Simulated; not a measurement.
## Collinear magnetic orders of EuZnGe

Aim: find out whether EuZnGe carries moments, and which collinear order costs least.

Program: an electronic-structure code. Level of theory: PBEsol with U = 6 eV on Eu f; plane-wave spin-polarised DFT, collinear, default PAW files, self-consistent single point. Results are calculated unless marked as measured.

## 1. The structure

Symmetry: Immm, No. 71, orthorhombic system. Conventional cell: a = 4.359 Å, b = 7.561 Å, c = 8.664 Å, α = 90.00°, β = 90.00°, γ = 90.00°. Nearest to Eu lie 6 Zn at 3.32 to 3.33 Å and 6 Ge at 3.32 Å. Zn has 2 Ge at 2.51 Å and 1 Zn at 2.53 Å and 6 Eu at 3.32 to 3.33 Å nearest. Nearest to Ge lie 2 Zn at 2.51 Å and 1 Ge at 2.54 Å and 6 Eu at 3.32 Å. Farther neighbours are not listed.

## 2. Order 1, typed as ferro ++

The first start has every moment pointing the same way.

input.yaml reads:

```yaml
crystal:
  lattice:
    - [-2.179268, 3.780435, 4.332004]
    - [2.179268, -3.780435, 4.332004]
    - [2.179268, 3.780435, -4.332004]
  atoms:
    - { symbol: Eu, position: [0.750419, 0.750419, 0.0], spin: 7.0 }
    - { symbol: Eu, position: [0.249581, 0.249581, 0.0], spin: 7.0 }
    - { symbol: Zn, position: [0.332578, 0.0, 0.332578] }
    - { symbol: Zn, position: [0.667422, 0.0, 0.667422] }
    - { symbol: Ge, position: [0.832095, 0.5, 0.332095] }
    - { symbol: Ge, position: [0.167905, 0.5, 0.667905] }
magnetization:
  spin_polarized: true
kpoints:
  mp_grid: { grid: [12, 12, 12] }
hamiltonian:
  xc: pbesol
  hubbard:
    sites: [{ species: Eu, l: f, u_eff: 6.0 }]
    projectors: ortho-atomic
scf:
  occupations: { method: fermi_dirac, width: 0.1 }
  lower_state_search: "off"
checkpoint:
  write: ground.run
  compress: false
  write_wavefunctions: false
  write_every: 100000
```

Launch:

```console
dft run input.yaml --threads 4 --pin off --max-ram 8192MiB --backend cpu --events-out ev --progress --plain --runs-dir out
```

Numbers of over 12 decimals in the logs are rounded to 6 here.

What it wrote:

```text
Engine: dft, aarch64-unknown-linux-gnu
Pseudopotentials: kind: paw
Pseudopotential: Eu, paw, valence charge 17, recommended cutoff 420 eV (normal), Eu.paw
Pseudopotential: Zn, paw, valence charge 12, recommended cutoff 420 eV (normal), Zn.paw
Pseudopotential: Ge, paw, valence charge 14, recommended cutoff 420 eV (normal), Ge.paw
Functional definition: PBEsol
  exchange = pbesol_x
  correlation = pbesol_c
Crystal: 6 atoms, lattice volume = 142.758 Å³
Basis set: ecut = 420 eV, 2801 PW (Γ)
Bands: 60, of which v1, the nominal top of the filled ones, is band 43 counted from 1 (42 counted from 0)
Symmetry: 8 space group operations
Space group: Immm (ITA 71), of the structure as read, at distance tolerance 5.2e-5 Å
Magnetic group: BNS 71.533 (UNI 631), of the structure as read, at distance tolerance 5.2e-5 Å
k-points: 280 of 1728
Non-local potential: Eu, projectors of the file, l = 0: 3, l = 1: 2, l = 2: 2, l = 3: 3
Non-local potential: Zn, projectors of the file, l = 0: 2, l = 1: 2, l = 2: 3, l = 3: 1
Non-local potential: Ge, projectors of the file, l = 0: 2, l = 1: 2, l = 2: 3, l = 3: 1
PAW form: soft (Blöchl's): semilocal exchange-correlation on the pseudo side does not see the compensation charge
PAW frozen core: Eu, regenerated for the run's functional, and the local potential with it (the file was generated under x = pbe(κ = 0.804, μ = 0.219515), c = pbe(β = 0.066725))
PAW frozen core: Zn, regenerated for the run's functional, and the local potential with it (the file was generated under x = pbe(κ = 0.804, μ = 0.219515), c = pbe(β = 0.066725))
PAW frozen core: Ge, regenerated for the run's functional, and the local potential with it (the file was generated under x = pbe(κ = 0.804, μ = 0.219515), c = pbe(β = 0.066725))
PAW one-centre angular grid: Eu, 590 points (default); XC on 64 Gauss nodes
PAW one-centre angular grid: Zn, 590 points (default); XC on 64 Gauss nodes
PAW one-centre angular grid: Ge, 590 points (default); XC on 64 Gauss nodes
Initial density: superposition of atomic densities (chi_scale 0.1, normalization cell)
Starting moments: Σ|m| = 14 μB on 2 of 6 sites
Initial wavefunctions: pseudopotential atomic-orbital guess
Functional: x = pbesol(κ = 0.804, μ = 0.123457), c = pbesol(β = 0.046)
SCF iter   1: F=—  HF=-32397.593494 eV  |F-HF|=—  |Δ(HF+E_count)|=         —  Δρ=2.46e-1 (↑2.46e-1 ↓1.84e-1)  dr2=9.02e0  dr2_m=5.96e1  M=14.781 μB ∫|m|=15.035 μB  β_m=1.00  ethr=3.10e-3  ⟨swp⟩=6.1  Hψ=129957  notcnv=0  defer=10
preconditioner: auto → Kerker (q_TF=auto, 2.507 Å⁻¹)  [metal: Δε(μ)=0.002 eV  Ē_g=14.960 eV  σ=0.100 eV  W_gap=0.00  n_scr=40 (ndim 8)  ℏωp=28.1 eV  f_vac=0.000  D(μ)=3.30/eV (n_scr^D=16)]
spin=Collinear: Kerker preconditioning applied to the charge; magnetization (m = ρ↑ − ρ↓) channel mixes plain (no charge-response kernel on spin).
SCF iter   2: F=—  HF=-32384.202579 eV  |F-HF|=—  |Δ(HF+E_count)|=    1.34e1  Δρ=4.56e-2 (↑4.56e-2 ↓1.92e-2)  dr2=2.61e0  dr2_m=1.14e0  M=14.236 μB ∫|m|=14.579 μB  β_m=1.00  ethr=3.10e-3  ⟨swp⟩=3.6  Hψ=86597  notcnv=0  defer=2808
SCF iter   3: F=—  HF=-32389.018010 eV  |F-HF|=—  |Δ(HF+E_count)|=    4.82e0  Δρ=1.14e-2 (↑1.14e-2 ↓6.92e-3)  dr2=7.38e-1  dr2_m=2.16e-2  M=14.144 μB ∫|m|=14.435 μB  β_m=1.00  ethr=3.03e-3  ⟨swp⟩=3.5  Hψ=61543  notcnv=0  defer=2926
SCF iter   4: F=—  HF=-32393.880904 eV  |F-HF|=—  |Δ(HF+E_count)|=    4.86e0  Δρ=8.51e-3 (↑8.51e-3 ↓3.24e-3)  dr2=7.30e-2  dr2_m=3.23e-2  M=14.157 μB ∫|m|=14.400 μB  β_m=0.30  ethr=8.59e-4  ⟨swp⟩=4.5  Hψ=74929  notcnv=0  defer=2965
SCF iter   5: F=—  HF=-32397.526772 eV  |F-HF|=—  |Δ(HF+E_count)|=    3.65e0  Δρ=4.90e-3 (↑2.32e-3 ↓4.90e-3)  dr2=2.96e-2  dr2_m=1.24e-2  M=14.187 μB ∫|m|=14.413 μB  β_m=1.00  ethr=8.49e-5  ⟨swp⟩=2.4  Hψ=69630  notcnv=0  defer=2875
SCF iter   6: F=—  HF=-32398.942569 eV  |F-HF|=—  |Δ(HF+E_count)|=    1.42e0  Δρ=2.72e-3 (↑2.72e-3 ↓2.39e-3)  dr2=1.36e-2  dr2_m=3.97e-3  M=14.193 μB ∫|m|=14.408 μB  β_m=1.00  ethr=3.44e-5  ⟨swp⟩=2.6  Hψ=66959  notcnv=0  defer=2874
SCF iter   7: F=—  HF=-32399.688881 eV  |F-HF|=—  |Δ(HF+E_count)|=   7.46e-1  Δρ=5.74e-3 (↑5.74e-3 ↓6.55e-4)  dr2=3.29e-2  dr2_m=1.25e-2  M=14.175 μB ∫|m|=14.391 μB  β_m=0.30  ethr=1.59e-5  ⟨swp⟩=2.7  Hψ=72368  notcnv=0  defer=2874
SCF iter   8: F=—  HF=-32399.928379 eV  |F-HF|=—  |Δ(HF+E_count)|=   2.39e-1  Δρ=1.03e-3 (↑9.55e-4 ↓1.03e-3)  dr2=5.20e-4  dr2_m=1.08e-3  M=14.193 μB ∫|m|=14.408 μB  β_m=1.00  ethr=1.59e-5  ⟨swp⟩=2.4  Hψ=62397  notcnv=0  defer=2872
SCF iter   9: F=—  HF=-32400.059832 eV  |F-HF|=—  |Δ(HF+E_count)|=   1.31e-1  Δρ=1.49e-3 (↑1.49e-3 ↓3.95e-4)  dr2=2.39e-3  dr2_m=9.30e-4  M=14.193 μB ∫|m|=14.407 μB  β_m=0.30  ethr=6.05e-7  ⟨swp⟩=3.0  Hψ=68721  notcnv=0  defer=2872
SCF iter  10: F=—  HF=-32400.117835 eV  |F-HF|=—  |Δ(HF+E_count)|=   5.80e-2  Δρ=5.09e-4 (↑1.77e-4 ↓5.09e-4)  dr2=3.69e-4  dr2_m=8.87e-5  M=14.198 μB ∫|m|=14.411 μB  β_m=1.00  ethr=6.05e-7  ⟨swp⟩=2.3  Hψ=60542  notcnv=0  defer=2872
SCF iter  11: F=—  HF=-32400.149565 eV  |F-HF|=—  |Δ(HF+E_count)|=   3.17e-2  Δρ=7.12e-4 (↑7.12e-4 ↓1.30e-4)  dr2=3.95e-4  dr2_m=2.26e-4  M=14.195 μB ∫|m|=14.408 μB  β_m=0.30  ethr=4.29e-7  ⟨swp⟩=2.1  Hψ=59929  notcnv=0  defer=2871
SCF iter  12: F=—  HF=-32400.163616 eV  |F-HF|=—  |Δ(HF+E_count)|=   1.41e-2  Δρ=2.39e-4 (↑2.39e-4 ↓1.82e-4)  dr2=4.04e-6  dr2_m=5.75e-5  M=14.196 μB ∫|m|=14.409 μB  β_m=0.30  ethr=4.29e-7  ⟨swp⟩=2.3  Hψ=54967  notcnv=0  defer=2868
Mixer restart at iter 12: flushing history
spin-set hold released at iteration 12 (settled: charge residual and site-moment steps within their bounds): the magnetisation degrees of freedom join the quasi-Newton model from the next iteration; the mixer history was flushed
SCF iter  13: F=—  HF=-32400.170844 eV  |F-HF|=—  |Δ(HF+E_count)|=   7.23e-3  Δρ=2.03e-4 (↑1.63e-4 ↓2.03e-4)  dr2=6.56e-6  dr2_m=4.27e-5  M=14.197 μB ∫|m|=14.409 μB  β_m=0.65  ethr=4.70e-9  ⟨swp⟩=3.5  Hψ=83769  notcnv=0  defer=2866
SCF iter  14: F=—  HF=-32400.178259 eV  |F-HF|=—  |Δ(HF+E_count)|=   7.42e-3  Δρ=3.84e-4 (↑3.84e-4 ↓8.21e-5)  dr2=1.02e-4  dr2_m=7.06e-5  M=14.195 μB ∫|m|=14.407 μB  β_m=0.54  ethr=4.70e-9  ⟨swp⟩=3.6  Hψ=89925  notcnv=0  defer=2866
SCF iter  15: F=—  HF=-32400.178206 eV  |F-HF|=—  |Δ(HF+E_count)|=   5.38e-5  Δρ=9.66e-5 (↑9.66e-5 ↓7.36e-5)  dr2=6.98e-7  dr2_m=9.44e-6  M=14.196 μB ∫|m|=14.408 μB  β_m=0.77  ethr=4.70e-9  ⟨swp⟩=2.7  Hψ=62455  notcnv=0  defer=2865
SCF iter  16: F=—  HF=-32400.178212 eV  |F-HF|=—  |Δ(HF+E_count)|=   6.56e-6  Δρ=4.02e-5 (↑4.02e-5 ↓1.43e-5)  dr2=9.54e-7  dr2_m=9.23e-7  M=14.196 μB ∫|m|=14.408 μB  β_m=0.88  ethr=8.11e-10  ⟨swp⟩=2.3  Hψ=55987  notcnv=0  defer=2865
SCF iter  17: F=—  HF=-32400.178212 eV  |F-HF|=—  |Δ(HF+E_count)|=   1.60e-8  Δρ=6.83e-6 (↑6.71e-6 ↓6.83e-6)  dr2=1.44e-7  dr2_m=3.00e-10  M=14.196 μB ∫|m|=14.408 μB  β_m=0.66  ethr=8.11e-10  ⟨swp⟩=2.0  Hψ=49365  notcnv=0  defer=2865
SCF iter  18: F=-32400.178212 eV  HF=-32400.178212 eV  |F-HF|=1.19e-8  |Δ(HF+E_count)|=   8.54e-8  Δρ=1.45e-6 (↑1.21e-6 ↓1.45e-6)  dr2=2.12e-8  dr2_m=7.03e-10  M=14.196 μB ∫|m|=14.408 μB  ethr=1.16e-10  ⟨swp⟩=14.9  Hψ=148919  notcnv=0
SCF 1 converged in 18 iterations: F = -32400.178212 eV  dr2 = 2.12e-8
  greatest PAW one-centre occupation: 1.000 electrons in one spin orbital (limit 2), on the Eu atom at site 1 (counted from 0), in its partial waves of l = 0
SCF converged after 18 iterations
Magnetization: 14.1965 μB (50.0982 up, 35.9018 down)
Absolute magnetization: 14.4101 μB (∫|ρ↑−ρ↓|, with the PAW one-centre terms)
Spin contamination: 0.0636 ħ² per cell (⟨S²⟩ above its minimum at these occupations)
Per-site moments (μB) at R_I (Å): [(6.938239, 1.368043), (6.938239, 1.368043), (-0.000969303, 1.035318), (-0.000969303, 1.035318), (-0.029837, 1.035318), (-0.029837, 1.035318)]
Free energy (F): -32400.178212 eV
Harris-Foulkes:  -32400.178212 eV  (|F-HF|=1.19e-8)
Internal energy: -32400.107900 eV  (E = F + TS)
E sigma→0 (E₀):  -32400.143056 eV
Entropy (-TS):   -0.070312 eV (-11.719 meV/atom)
Fermi energy:    10.003016 eV
--- Per-component energies (eV) ---
  E_band       = -214.044912
  E_kinetic    = 1185.167807
  E_local      = -11949.877654  (includes V_loc(G=0)·N_el)
  E_nonlocal   = 3027.139807
  E_hartree    = 5032.426921
  E_xc         = -772.472755
  E_vxc        = -638.202687  (∫ρ·V_xc dr)
  E_hubbard    = 0.375991  (on-site DFT+U / exact-exchange correction)
  E_vhub       = -40.956455  (the Hubbard potential's part of the band-sum identity)
  E_paw        = -20113.545590  (= ΣΔE_a)
  E_vpaw       = -1862.166406  (= ΣTr[D̂ρ^β])
  E_aug_tail   = -0.000176  (compensation charges beyond the density's cutoff)
  E_ewald      = -8813.926496
  E_core_change = 4.604245  (= ΣΔE_core)
  E_smearing   = -0.070312  (= −TS)
  E_closure    = 0.000000  (closes the sum)
  Σ components = -32400.178212   (vs F -32400.178212, Δ=0.00e0)
Occupation matrices written to <dir>
```

Run time: 2.9 min. Hardware: 4 threads of Arm Neoverse V1, shared host; peak memory 3.6 GiB.

In the SCF lines HF is the Harris–Foulkes energy and dr2 the Hartree energy of the density residual, in eV; the loop may stop once dr2 is under the threshold and the program's other checks hold. Hψ counts applications of the Hamiltonian.

Site moment by atom:

```
atom  site moment (μB)
 Eu1              6.94
 Eu2              6.94
 Zn3              0.00
 Zn4              0.00
 Ge5             -0.03
 Ge6             -0.03
```

The run ends ferromagnetic, with moments up to 6.94 μB.

## 3. Start 2: antiferro +−

Now an order with opposed moments, at the same cutoff and smearing.

input.yaml: that of step 2 with these lines changed.

```diff
@@ -7,3 +7,3 @@
     - { symbol: Eu, position: [0.750419, 0.750419, 0.0], spin: 7.0 }
-    - { symbol: Eu, position: [0.249581, 0.249581, 0.0], spin: 7.0 }
+    - { symbol: Eu, position: [0.249581, 0.249581, 0.0], spin: -7.0 }
     - { symbol: Zn, position: [0.332578, 0.0, 0.332578] }
```

What it wrote:

```text
[...]
Crystal: 6 atoms, lattice volume = 142.758 Å³
Basis set: ecut = 420 eV, 2801 PW (Γ)
Bands: 60, of which v1, the nominal top of the filled ones, is band 43 counted from 1 (42 counted from 0)
Symmetry: 4 space group operations
[...]
k-points: 280 of 1728 (time reversal used)
[...]
Starting moments: Σ|m| = 14 μB on 2 of 6 sites
Starting magnetic order: antiferromagnet; an inversion exchanges its spin sublattices: spin-degenerate at every k-point
[...]
SCF iter   1: F=—  HF=-32397.761946 eV  |F-HF|=—  |Δ(HF+E_count)|=         —  Δρ=2.17e-1 (↑2.17e-1 ↓2.17e-1)  dr2=9.16e0  dr2_m=5.97e1  M=-0.000 μB ∫|m|=15.035 μB  β_m=1.00  ethr=3.10e-3  ⟨swp⟩=5.9  Hψ=133793  notcnv=0  defer=512
[...]
SCF iter  18: F=-32400.178639 eV  HF=-32400.178639 eV  |F-HF|=9.91e-9  |Δ(HF+E_count)|=   7.32e-8  Δρ=1.21e-6 (↑1.21e-6 ↓1.21e-6)  dr2=1.78e-8  dr2_m=5.24e-10  M=0.000 μB ∫|m|=14.386 μB  ethr=1.16e-10  ⟨swp⟩=3.3  Hψ=76317  notcnv=0
SCF 1 converged in 18 iterations: F = -32400.178639 eV  dr2 = 1.78e-8
[...]
SCF converged after 18 iterations
Magnetization: 0.0000 μB (43.0000 up, 43.0000 down)
Absolute magnetization: 14.3908 μB (∫|ρ↑−ρ↓|, with the PAW one-centre terms)
[...]
Per-site moments (μB) at R_I (Å): [(6.945804, 1.368043), (-6.945804, 1.368043), (2.306781950915325e-10, 1.035318), (2.3067763074765305e-10, 1.035318), (-2.3089207410400474e-10, 1.035318), (-2.3089265269158107e-10, 1.035318)]
Free energy (F): -32400.178639 eV
[...]
Internal energy: -32400.114244 eV  (E = F + TS)
E sigma→0 (E₀):  -32400.146442 eV
Entropy (-TS):   -0.064395 eV (-10.732 meV/atom)
Fermi energy:    10.040222 eV
[...]
Occupation matrices written to <dir>
```

Run time: 4.9 min. Hardware: 4 threads; peak memory 3.8 GiB; 19 min of CPU time.

Site moment by atom:

| atom | site moment (μB) |
| --- | --- |
| Eu1 | 6.95 |
| Eu2 | -6.95 |
| Zn3 | 0.00 |
| Zn4 | 0.00 |
| Ge5 | 0.00 |
| Ge6 | 0.00 |

The run ends antiferromagnetic, with moments up to 6.95 μB, 0.0712 meV an atom below the first run in free energy.

## 4. Start 3: antiferro q=(1/2,1/2,1/2) +−−+

Wavevectors q are in fractions of the reciprocal vectors of the first cell as typed.

The cell is doubled to 12 atoms to hold this order.

input.yaml, the sections that differ from step 3:

```yaml
crystal:
  lattice:
    - [-4.358536, 7.56087, 8.664008]
    - [0.0, 0.0, 8.664008]
    - [0.0, 7.56087, 0.0]
  atoms:
    - { symbol: Eu, position: [0.0, 0.750419, 0.0], spin: 7.0 }
    - { symbol: Eu, position: [0.5, 0.750419, 0.0], spin: -7.0 }
    - { symbol: Eu, position: [0.0, 0.249581, 0.0], spin: -7.0 }
    - { symbol: Eu, position: [0.5, 0.249581, 0.0], spin: 7.0 }
    - { symbol: Zn, position: [0.0, 0.0, 0.332578] }
    - { symbol: Zn, position: [0.5, 0.0, 0.332578] }
    - { symbol: Zn, position: [0.0, 0.0, 0.667422] }
    - { symbol: Zn, position: [0.5, 0.0, 0.667422] }
    - { symbol: Ge, position: [0.0, 0.5, 0.332095] }
    - { symbol: Ge, position: [0.5, 0.5, 0.332095] }
    - { symbol: Ge, position: [0.5, 0.5, 0.667905] }
    - { symbol: Ge, position: [0.0, 0.5, 0.667905] }
kpoints:
  mp_grid: { grid: [6, 12, 12] }
# magnetization, hamiltonian, scf, checkpoint: as in step 3
```

What it wrote:

```text
[...]
Free energy (F): -64800.345701 eV
[...]
Internal energy: -64800.218095 eV  (E = F + TS)
E sigma→0 (E₀):  -64800.281898 eV
Entropy (-TS):   -0.127606 eV (-10.634 meV/atom)
Fermi energy:    10.036352 eV
[...]
Occupation matrices written to <dir>
[key lines of the parts left out:]
SCF converged after 17 iterations
Magnetization: 0.0000 μB (86.0000 up, 86.0000 down)
```

It took 3.9 min on 4 threads; peak memory 6.9 GiB.

Site moment by atom:

```csv
atom,site moment (μB)
Eu1,6.94
Eu2,-6.94
Eu3,-6.94
Eu4,6.94
Zn5,0.00
Zn6,0.00
Zn7,0.00
Zn8,0.00
Ge9,0.00
Ge10,0.00
Ge11,0.00
Ge12,0.00
```

The run ends antiferromagnetic, with moments up to 6.94 μB, 0.894 meV an atom above the first run in free energy.

## 5. Order 4, typed as antiferro q=(0,0,1/2) +−+−

This order needs a doubled cell of 12 atoms.

This run holds the same structure in another cell (a 12.298 → 6.149 Å, b 8.664 → 6.149 Å, c 7.561 → 12.298 Å, α 90.0 → 138.5°, β 52.1 → 104.1°, γ 45.2 → 90.4°).

input.yaml, the sections that differ from step 4:

```yaml
crystal:
  lattice:
    - [-2.179268, 3.780435, 4.332004]
    - [2.179268, -3.780435, 4.332004]
    - [4.358536, 7.56087, -8.664008]
  atoms:
    - { symbol: Eu, position: [0.750419, 0.750419, 0.0], spin: 7.0 }
    - { symbol: Eu, position: [0.750419, 0.750419, 0.5], spin: -7.0 }
    - { symbol: Eu, position: [0.249581, 0.249581, 0.0], spin: 7.0 }
    - { symbol: Eu, position: [0.249581, 0.249581, 0.5], spin: -7.0 }
    - { symbol: Zn, position: [0.332578, 0.0, 0.166289] }
    - { symbol: Zn, position: [0.332578, 0.0, 0.666289] }
    - { symbol: Zn, position: [0.667422, 0.0, 0.333711] }
    - { symbol: Zn, position: [0.667422, 0.0, 0.833711] }
    - { symbol: Ge, position: [0.832095, 0.5, 0.1660475] }
    - { symbol: Ge, position: [0.832095, 0.5, 0.6660475] }
    - { symbol: Ge, position: [0.167905, 0.5, 0.3339525] }
    - { symbol: Ge, position: [0.167905, 0.5, 0.8339525] }
kpoints:
  mp_grid: { grid: [12, 12, 6] }
# magnetization, hamiltonian, scf, checkpoint: as in step 4
```

What it wrote:

```text
Engine: dft, aarch64-unknown-linux-gnu
Pseudopotentials: kind: paw
Pseudopotential: Eu, paw, valence charge 17, recommended cutoff 420 eV (normal), Eu.paw
Pseudopotential: Zn, paw, valence charge 12, recommended cutoff 420 eV (normal), Zn.paw
Pseudopotential: Ge, paw, valence charge 14, recommended cutoff 420 eV (normal), Ge.paw
Functional definition: PBEsol
  exchange = pbesol_x
  correlation = pbesol_c
Error: memory limit exceeded: the `scf loop` phase needs 8.57 GiB against the run's memory maximum of 8.00 GiB; largest carriers: wavefunctions 4.83 GiB, hubbard atomic tables 2.58 GiB, unmodelled-tail allowance 0.36 GiB, non-local projections 0.35 GiB, ion tables 0.10 GiB; non-local projections is the array of inner products of the pseudopotential's projectors with the orbitals, which an SCF loop keeps beside the or [...]
with nothing else changed it takes a maximum of at least 8.58 GiB, with nothing to spare, and 9.44 GiB leaves up to a tenth: --max-ram 9.44GiB where that set the maximum, else more of the term that did, and with no share typed, where 9.44 GiB is over 0.88 of the host's memory or its container's limit, a share of 0.88 or more that holds the maximum too (--max-ram-frac F), where one does; The budget is ten elevenths of [...]
```

Run time: 22 s. Hardware: 4 threads; peak memory 3 GiB.

The input was rejected at the start.

The program's message: “Error: memory limit exceeded: the `scf loop` phase needs 8.57 GiB against the run's memory maximum of 8.00 GiB; largest carriers: wavefunctions 4.83 GiB, hubbard atomic tables 2.58 GiB, unmodelled-tai …”

The program's reason: memory limit exceeded: the `scf loop` phase needs 8.57 GiB against the run's memory maximum of 8.00 GiB.

(Part 1 of 2 ends here.)

[Logs and program files are shortened in this print: banners, set-up blocks, solver, clock and traceback lines can be left out without a mark of their own.]

[Logs are printed without paths, hosts, clocks, repeated set-up lines and the standing remarks that a program may print on its own settings, such as how far it seeks lower states.]

[Hosts, paths, dates, database ids (printed as entryN), source tags and the programs' standing remarks are cut or masked in the printed files.]

[Where a cell is said to come from a database of computed structures, the database is the Materials Project.]
